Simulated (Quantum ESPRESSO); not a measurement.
# ZrO2: monoclinic against tetragonal under pressure

Which form of ZrO2 has the lower enthalpy, and does pressure change the order? Both are relaxed at the same set pressures.

Calculated with Quantum ESPRESSO 7.5, PBEsol, GBRV 1.5 ultrasoft potentials, cutoff 680 eV, Fermi–Dirac smearing 0.02 eV, k-mesh 6×6×6, no spin polarisation, no spin-orbit coupling.

The tetragonal cell takes smearing 0.02 eV and a 8×8×6 mesh.

Near zero pressure the monoclinic cell (P2_1/c, 12 atoms) is a = 5.1258 Å, b = 5.2118 Å, c = 5.2926 Å, α = 90.00°, β = 99.59°, γ = 90.00°; the tetragonal cell (P4_2/nmc, 6 atoms) is a = 3.5839 Å, b = 3.5839 Å, c = 5.1760 Å, α = 90.00°, β = 90.00°, γ = 90.00°.

```
P (GPa)  V, monoclinic (Å³)  V, tetragonal (Å³)  ΔE (meV)  ΔH = ΔE + PΔV (meV)
     −4              35.639              34.025      81.0                121.3
      0              34.854              33.241      80.8                 80.8
      5              33.704              32.417      74.6                 34.4
     15              31.593              31.085      25.8                −21.8
     20              30.625              30.527     −19.3                −31.6
```

Values are for a formula unit, differences are tetragonal less monoclinic, and 1 GPa Å³ = 6.2415 meV. **Question.** Give ΔH at 10 GPa, a row left out above, and the pressure at which the two forms cross, if they do.

Least squares with ΔH = h0 + h1 P + h2 P² gives h0 = 79.0 meV, h1 = −9.95 meV/GPa and h2 = 0.219 meV/GPa². Since dH/dP = V, the slope should equal ΔV: −1.613 Å³ × 6.2415 = −10.07 meV/GPa at 0 GPa. At 10 GPa the fit gives 1.5 meV. The run itself gives 0.2 meV, so the estimate misses by 1.3 meV; the fitted rows themselves lie up to 1.8 meV off the law.

ΔH passes through zero at 10.3 GPa, above which the tetragonal form is lower. This compares two forms alone, at zero temperature, without vibrations or barriers; other forms may lie lower.

Measured cost of this study's runs, whether or not they are used above (Quantum ESPRESSO's pw.x, PBEsol, ZrO2, cutoff 680.3 eV), all on 8 MPI ranks of Arm Neoverse V1, shared host:

| run | atoms | k-mesh | runs | wall time |
| --- | --- | --- | --- | --- |
| cell relaxation and bands at fixed density | 12 | 6×6×6 | 6 | 3.7 to 34 min each |
| cell relaxation | 12 | 6×6×6 | 1 | 3.3 min |
| cell relaxation | 6 | 8×8×6 | 1 | 32 s |
| cell relaxation, bands at fixed density and linear response | 6 | 8×8×6 | 6 | 3.3 to 4.9 min each |

[Logs are printed without paths, hosts, clocks, repeated set-up lines and the standing remarks that a program may print on its own settings, such as how far it seeks lower states.]
